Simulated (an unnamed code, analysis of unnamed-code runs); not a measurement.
# C (Fd-3m):OV, thermodynamic levels from a 64-atom cell

Aim: at which Fermi levels does OV in C (Fd-3m) change its charge? The model is a cell of 64 host atoms with 1 site emptied and 1 O put on a site of the host.

Program: the unnamed code. Level of theory: place-levels on r2SCAN runs: charge-transition levels and formation energies with image-charge correction and potential alignment at the atomic sites. Results are calculated unless marked as measured.

**Measured values to reproduce.**

“Fermi level pinning by defects can explain the large reported carbon 1s binding energy variations in diamond” (2019, arxiv:1902.02958) quotes from earlier work for C, diamond (bulk crystal): band gap (band gap, experimental literature value) 5.5 eV [literature value quoted in passing in the introduction; temperature not stated].

### Step 1. The structure

The cell holds 63 atoms: 62 C and 1 O. Its edges and angles: a = 7.121 Å, b = 7.121 Å, c = 7.121 Å, α = 90.0°, β = 90.0°, γ = 90.0°. It derives from C (space group Fd-3m). Nearest the centre at fractional (0.500, 0.500, 0.500): C23 at 1.54 Å, C38 at 1.54 Å, C60 at 1.54 Å, O16 at 1.54 Å, C28 at 2.52 Å, C27 at 2.52 Å, C19 at 2.52 Å, C12 at 2.52 Å.

Known beforehand: the electronic dielectric constant, 5.87, and the static one, 5.87, from a response run on this crystal (DFPT, PBEsol) at that run's own cell.

The cell's shortest repeat is 7.1 Å.

### Step 2. Charge states

Levels follow from differences of total energies between charge states, each relaxed by itself.

Random displacements of about 0.05 Å break the site symmetry at the start, so that the relaxation can reach a distorted minimum if there is one. Forces are taken at the zone centre alone. The cell holds 1 electron fewer than the neutral one, with a uniform background that keeps it neutral on the whole. The electron count is odd, so at least one spin is unpaired; this run locks the moment at 1 μB.

The sampling was tested on the host first: at the k-points planned (1x1x1 Gamma-centred) its energy lies 0.098 eV an atom from the dense-mesh value, so the final energies take a denser sampling.

One of the inputs; charge, spin and start change from state to state.

The input, qp1_M1.relax_smeared/input.yaml:

```yaml
crystal:
  lattice:
    - [7.1205178, 0.0, 0.0]
    - [0.0, 7.1205178, 0.0]
    - [0.0, 0.0, 7.1205178]
  atoms:
    - { symbol: C, position: [0.0, 0.0, 0.0] }
    - { symbol: C, position: [0.0, 0.25, 0.25] }
[... 9 atom lines left out ...]
    - { symbol: C, position: [0.25, 0.25, 0.5] }
[... 3 atom lines left out ...]
    - { symbol: O, position: [0.375, 0.375, 0.625] }
[... 2 atom lines left out ...]
    - { symbol: C, position: [0.25, 0.5, 0.25] }
[... 3 atom lines left out ...]
    - { symbol: C, position: [0.375, 0.625, 0.375] }
[... 3 atom lines left out ...]
    - { symbol: C, position: [0.25, 0.5, 0.75] }
    - { symbol: C, position: [0.25, 0.75, 0.5] }
[... 5 atom lines left out ...]
    - { symbol: C, position: [0.5, 0.25, 0.25] }
[... 3 atom lines left out ...]
    - { symbol: C, position: [0.625, 0.375, 0.375] }
[... 3 atom lines left out ...]
    - { symbol: C, position: [0.5, 0.25, 0.75] }
[... 1 atom line left out ...]
    - { symbol: C, position: [0.75, 0.25, 0.5] }
    - { symbol: C, position: [0.625, 0.125, 0.625] }
    - { symbol: C, position: [0.625, 0.375, 0.875] }
[... 3 atom lines left out ...]
    - { symbol: C, position: [0.5, 0.75, 0.25] }
    - { symbol: C, position: [0.75, 0.5, 0.25] }
[... 1 atom line left out ...]
    - { symbol: C, position: [0.625, 0.625, 0.125] }
[... 1 atom line left out ...]
    - { symbol: C, position: [0.875, 0.625, 0.375] }
[... 1 atom line left out ...]
    - { symbol: C, position: [0.5, 0.75, 0.75] }
    - { symbol: C, position: [0.75, 0.5, 0.75] }
    - { symbol: C, position: [0.75, 0.75, 0.5] }
    - { symbol: C, position: [0.625, 0.625, 0.625] }
[... 2 atom lines left out ...]
    - { symbol: C, position: [0.875, 0.875, 0.625] }
  host:
    repeats: [2, 2, 2]
    atoms:
      - { symbol: C, position: [0.0, 0.0, 0.0] }
      - { symbol: C, position: [0.0, 0.5, 0.5] }
      # ... 6 more atoms of the perfect host
total_charge: 1
basis:
  ecutwfc: 500
  xc_grid: 2
hamiltonian:
  xc: r2scan
kpoints:
  mp_grid: { grid: [1, 1, 1] }
magnetization:
  spin_polarized: true
  initial_magnetization: 1
  spin_locking: { lock_magnetization: hard }
scf:
  occupations: { method: fermi_dirac, width: 0.01 }
  max_iter: 100
output:
  forces: true
  charged_corrections:
    epsilon: 5.87
    static_epsilon: 5.87
    defect_position: [0.5, 0.5, 0.5]
relax:
  f_tol: 0.01
  max_steps: 80
  random_displacement: { amplitude: 0.05, seed: 1699 }
checkpoint:
  write: "../qp1_M1.relax_smeared.run"
  compress: false
  write_wavefunctions: true
  write_every: 100000
```

Command:

```sh
> dft run input.yaml --threads 4 --pin off --max-ram 8478MiB --backend cpu --events-out ev --progress --plain --runs-dir out
```

The relaxed structure is kept and the sampling changed to a 2×2×2 shifted mesh.

The run of this state that the levels use, under r2SCAN:

The input, qp1_M1.point/input.yaml:

```yaml
crystal:
  checkpoint: "../qp1_M1.relax_smeared.run"
  host: checkpoint
total_charge: 1
basis:
  ecutwfc: 500
  xc_grid: 2
hamiltonian:
  xc: r2scan
kpoints:
  mp_grid: { grid: [2, 2, 2], shift: [0.5, 0.5, 0.5] }
magnetization:
  spin_polarized: true
  initial_magnetization: 1
  spin_locking: { lock_magnetization: hard }
scf:
  occupations: { method: fermi_dirac, width: 0.01 }
  max_iter: 100
output:
  forces: true
  eigenvalues: true
  charged_corrections:
    epsilon: 5.87
    static_epsilon: 5.87
    defect_position: [0.5, 0.5, 0.5]
  eigenstates: { localisation: true }
  populations: true
  efg: {}
  band_densities: [{ bands: [v1, v1] }, { bands: [c1, c1] }]
  write_density: true
  write_potential: true
  volumetric_format: npy
checkpoint:
  read: "../qp1_M1.relax_smeared.run"
  write: "../qp1_M1.point.run"
  compress: false
  write_wavefunctions: false
  write_every: 100000
```

Relaxations under r2SCAN at the zone centre alone; times on 4 threads of Arm Neoverse V2, shared host:

```tsv
charge	moment (μB)	occupations	outcome	steps	largest displacement against the far atoms (Å)	time
0	2	fermi-dirac	converged	7	0.14	59 s
0	0	fermi-dirac	converged	6	0.14	40 s
+1	1	fermi-dirac	converged	7	0.14	57 s
```

Single points under r2SCAN at a 2×2×2 shifted mesh; times on 4 threads of Arm Neoverse V2, shared host:

```tsv
charge	moment (μB)	occupations	outcome	time
0	2	fermi-dirac	converged	40 s
0	0	fermi-dirac	converged	33 s
+1	1	fermi-dirac	converged	77 s
```

Distances (Å) from the ideal centre to the nearest atoms after relaxation with r2SCAN:

```tsv
charge	moment (μB)	1.	2.	3.	4.	5.	6.
0	2	C 1.65	C 1.65	C 1.66	O 1.68	C 2.49	C 2.49
0	0	C 1.66	C 1.66	C 1.67	O 1.68	C 2.49	C 2.49
+1	1	C 1.64	C 1.67	O 1.67	C 1.68	C 2.48	C 2.48
```

### Step 3. place-levels, r2SCAN

A charged cell interacts with its images and the background, and its potential has another zero than the host's. place-levels removes the first by a point-charge model, screened by the static dielectric constant since the ions have relaxed around the charge, and the second by comparing potentials at atoms far from the defect.

The host is a run of the defect-free crystal in the same cutoffs, grids and k-points, so that basis and sampling errors cancel in part in the differences. The host is run in a cell of 8 atoms on a matching mesh. Its band edges are searched through the zone by a band path, so the gap is smaller than, or equal to, that on the mesh. Chemical potentials are energies per atom of C (diamond) and O (O2 molecule), run with the same functional and cutoff. Carbon is taken as diamond, which semilocal functionals can put about 0.1 eV an atom over graphite.

The input, levels.point.yaml:

```yaml
host:
  run: host.point.run
states: [q0_M2.point.run, q0.point.run, qp1_M1.point.run]
geometry_from:
  q0_M2.point.run: q0_M2.relax_smeared.run
  q0.point.run: q0.relax_smeared.run
  qp1_M1.point.run: qp1_M1.relax_smeared.run
chemical_potentials:
  C:
    energy: -251.555749
    dataset: <sha256 of the dataset>
  O:
    energy: -565.983079
    dataset: "<sha256 of the dataset>"
epsilon: 5.87
static_epsilon: 5.87
vertical:
  - { from: qp1_M1.point.run, to: qp1_M1.point_neutral.run }
```

Command:

```sh
> dft place-levels levels.point.yaml -- --threads 4 --pin off --max-ram 8478MiB
```

Numbers of over 12 decimals in the logs are rounded to 6 here.

Log:

```text
[... repeated set-up lines and file paths are left out, and long positions are rounded to six places ...]
(+1/0) 1.342 eV above the valence edge, 3.019 eV under the conduction edge
formation energy of charge +1: +5.307 eV with the Fermi level at the valence edge
formation energy of charge 0: +6.649 eV with the Fermi level at the valence edge
vertical +1 to 0: no energy, since no alignment is typed
  the change from vertical[0].from (qp1_M1.point.run) to vertical[0].to (qp1_M1.point_neutral.run): by its potential at epsilon 5.87 it stands at 0.524 0.574 0.426, with an rms radius of about 2.1 Å (1.4 1.2 1.2 Å across the planes of the cell's vectors); [...]
  edges by r2scan, gap 4.361 eV; the host is sampled to repeats of 20.14 Å
  the defect's cells are sampled to repeats of 20.14 Å, like sampling
  charge +1: -16170.5317 eV with its correction of +0.038 eV, at epsilon 5.87, aligned at sites: -0.4954 eV, mean over 35 atomic sites at or beyond 3.56 Å from the defect at [0.5000, 0.5000, 0.5000], with +0.000000 for the charge's moments and without [...]
  charge 0: +0.091 eV for its dipole among its images, +0.000 omitted
  charge 0: states[1] (q0.point.run) stands 0.595 eV higher, with a moment of 0.00 μB against 2.00
  states[1] (q0.point.run): levels filled in part (TS 0.012 eV): its energy is of no whole electron's
  of states[2] (qp1_M1.point.run): it parts from the run at its places by a charge that spreads by about 1.4 Å along one vector (1.2 Å or more is wide), by its potential at epsilon 5.87, taken for that of held ions (one typed too small widens it), where the [...]
  of states[0] (q0_M2.point.run): the far atoms show a dipole or second moment of the defect's charge, for which the correction takes or leaves out 0.091 eV: further moments aren't read, and the relaxed atoms' own pattern can pass for one, so compare a larger [...]
  of states[1] (q0.point.run): the far atoms show a dipole or second moment of the defect's charge, for which the correction takes or leaves out 0.089 eV: further moments aren't read, and the relaxed atoms' own pattern can pass for one, so compare a larger [...]
  of vertical[0].from (qp1_M1.point.run): stability_check_not_made; [...]
  of vertical[0].to (qp1_M1.point_neutral.run): stability_check_not_made
```

It took 0.25 s on 4 threads of Arm Neoverse V2, shared host.

Levels between the charges placed, in eV above the valence top:

```tsv
	gap (eV)	(+1/0)
r2SCAN	4.36	1.34
```

Corrections by state:

```tsv
charge	moment (μB)	image terms and alignment (eV)	band filling (eV)	ε used	over the lowest of its charge, as the program ranks them, band filling apart (eV)
+1	1.0	0.038	-	5.87	0.000
0	2.0	0.091	-	-	0.000
0	0.0	0.089	-	-	0.595
```

The charged structures listed were also run neutral, and place-levels reads from each pair, by the potential or the spins, how wide the charge is by which they differ; that can be the carrier of either run.

```tsv
charge	rms radius (Å)	spread where it is widest against the cell (Å)	wide from (Å)	reading
+1	2.1	1.36	1.23	wide
```

The neutral runs of these pairs need not share the spin of the lowest neutral state, and very wide values only mean spread over the cell.

From the program's caveats on the states, each cut to its opening words:

- charge +1 (1 μB): it parts from the run at its places by a charge that spreads by about 1.4 Å along one vector (1.2 Å or more is wide), by its potential at epsilon 5.87, taken [...]
- charge +1 (1 μB), 0 (2 μB): flagged: stability check not made
- charge 0 (2 μB): the far atoms show a dipole or second moment of the defect's charge, for which the correction takes or leaves out 0.091 eV: further moments aren't read, and [...]
- charge 0: the far atoms show a dipole or second moment of the defect's charge, for which the correction takes or leaves out 0.089 eV: further moments aren't read, and [...]

Chemical potentials of the elements' reference phases, run alike. Formation energies (elemental references), with the Fermi level at the valence top and at the conduction bottom (gap 4.36 eV):

```tsv
charge	at valence top (eV)	at conduction bottom (eV)	correction included (eV)
+1	5.31	9.67	0.04
0	6.65	6.65	0.09
```

(Fermi level (eV), lowest formation energy (eV)): (0.00, 5.31), (0.40, 5.70), (0.79, 6.10), (1.19, 6.50), (1.58, 6.65), (1.98, 6.65), (2.38, 6.65), (2.78, 6.65), (3.17, 6.65), (3.57, 6.65), (3.97, 6.65), (4.36, 6.65)

### Step 4. What came out

```yaml
gap_of_the_host: 4.36 eV (r2SCAN)
level_plus_1_over_0: 1.34 eV above the valence top
lowest_of_the_charges_placed_just_above_the_valence_top_0p02_ev: +1
lowest_of_the_charges_placed_just_below_the_conduction_bottom_0p02_ev: 0
lowest_formation_energy_at_mid_gap_of_the_charges_run_elemental_references: 6.65 eV
```

**Reading.** Of the charges placed (0 and +1), the lowest changes at 1.34 eV (+1/0) above the valence top, in a gap of 4.36 eV. Charges above +1 and below 0 were not placed, so these runs say nothing of levels that involve them. States placed: +1 at 1 μB; 0 at 2 μB and 0 μB. Other spin states or structures, where not listed, weren't placed. O is taken at its element; compounds, which aren't counted here, bound the chemical potentials and would shift these formation energies. What this leaves open: the images are only 7.1 Å apart; r2SCAN makes the gap too small and tends to spread out bound carriers; where a gas molecule sets a chemical potential or the host's formation energy, its binding is uncorrected; force components of up to 0.44 eV/Å remain in a run at the final settings.

Calculation against experiment:

| quantity | measured | r2SCAN |
| --- | --- | --- |
| band gap (least gap of the host) (eV) | 5.5 | 4.36 (-1.14 eV) |

Measured values from arxiv:1902.02958 (2019).

**Verdict.** The band gap is off by -1.14 eV: a clear miss. Local and semilocal functionals usually give gaps below the measured ones. Zero-point and thermal motion shift the measured gap.

[Logs are printed without paths, hosts, clocks, repeated set-up lines and the standing remarks that a program may print on its own settings, such as how far it seeks lower states.]

[Hosts, paths, dates, database ids (printed as entryN), source tags and the programs' standing remarks are cut or masked in the printed files.]

[Where a table of states has a column of steps, it counts the stored structures, which are thinned; the runs took as many ionic steps or more.]

[A defect's name tells the site on which it was built; relaxed atoms can leave that site.]

[For some hosts the program warned that the k-mesh of the response run may be too coarse for force constants and the static dielectric constant; such warnings are not shown here.]
